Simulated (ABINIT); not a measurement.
A series of runs on WO3 (Pm-3m).

```xyz
4
Lattice="3.8062 0.0000 0.0000 0.0000 3.8062 0.0000 0.0000 0.0000 3.8062" Properties=species:S:1:pos:R:3 pbc="T T T"
W     0.0000    0.0000    0.0000
O     0.0000    0.0000    1.9031
O     0.0000    1.9031    0.0000
O     1.9031    0.0000    0.0000
```

The cell and positions are those that the Materials Project relaxed with its own functionals (PBE, PBE+U or r2SCAN), kept fixed. Spin-orbit coupling is left out unless a run names it.

G0W0 on PBEsol (4×4×4 mesh, Godby-Needs plasmon pole), bands and screening cutoff raised together. Program: ABINIT 10.8.3.

```csv
run,1000 / bands,G0W0 gap (eV)
"706 bands, screening to 390.5 eV",1.416,1.355
"318 bands, screening to 225.3 eV",3.145,1.324
"214 bands, screening to 170.3 eV",4.673,1.321
"141 bands, screening to 125.2 eV",7.092,1.355
```

**Question.** Fit the values against 1000 / bands by a straight line and predict the withheld run, 481 bands, screening to 300.4 eV (1000 / bands = 2.079). How good is the prediction?

Least squares: the means are x = 4.082 and y = 1.339 eV; Σ(x − x̄)(y − ȳ) = 0.008938 and Σ(x − x̄)² = 17.39, so the slope is 0.0005138.

G0W0: 1.337 +0.00051 x eV, with an r.m.s. residual of 0.016 eV. It predicts 1.338 eV; the run gave 1.340 eV, a miss of +0.002 eV, 6 % of the range of the series. The miss is well under the scatter of the fit, which is partly luck.

With all rows in place the slope between neighbours lies between -0.02264 and +0.01405, so the series is no line and its intercept is not to be trusted.

Limits: not at the basis limit; no spin-orbit coupling; coarse k mesh.

Wall times in the study that this comes from, which may hold more runs than are used here (ABINIT, PBEsol, WO3, 4 atoms, cutoff 36 Ha), all on 4 MPI ranks of Arm Neoverse V1, shared host:

| run | k-mesh | bands | screening cutoff | frequencies | wall time |
| --- | --- | --- | --- | --- | --- |
| SCF | 6×6×6 | – | – | – | 21 s |
| states at fixed density | 4×4×4 | 1025 | – | – | 2.4 min |
| screening | 4×4×4 | 141 | 4.6 Ha | plasmon pole | 65 s |
| G0W0 self-energy | 4×4×4 | 141 | 4.6 Ha | plasmon pole | 23 s |
| screening | 4×4×4 | 214 | 6.3 Ha | plasmon pole | 2 min |
| G0W0 self-energy | 4×4×4 | 214 | 6.3 Ha | plasmon pole | 57 s |
| screening | 4×4×4 | 318 | 8.3 Ha | plasmon pole | 5.4 min |
| G0W0 self-energy | 4×4×4 | 318 | 8.3 Ha | plasmon pole | 3.6 min |
| screening | 4×4×4 | 481 | 11 Ha | plasmon pole | 12 min |
| G0W0 self-energy | 4×4×4 | 481 | 11 Ha | plasmon pole | 11 min |
| screening | 4×4×4 | 706 | 14.3 Ha | plasmon pole | 35 min |
| G0W0 self-energy | 4×4×4 | 706 | 14.3 Ha | plasmon pole | 36 min |

Each time is that of one step. Some steps read the files of earlier runs, which need not all be listed here.

[Paths, hosts, dates, memory and timing lines, banners, echoed tables and standing remarks are left out of the program output.]

[Logs are printed without paths, hosts, clocks, repeated set-up lines and the standing remarks that a program may print on its own settings, such as how far it seeks lower states.]

[Runs of the session that timed out or met a known fault of the program may be left out.]

[Hosts, paths, dates, database ids (printed as entryN), source tags and the programs' standing remarks are cut or masked in the printed files.]

[G0W0 gaps are taken among the corrected bands and points alone; a level outside them can change the order at an edge.]

[Where the unnamed code stands beside ABINIT at settings called matched, ABINIT's density can come from a denser mesh and the files from another edition; pairs whose starting gaps differed by over 0.03 eV were left out, so agreement reads better than it is.]
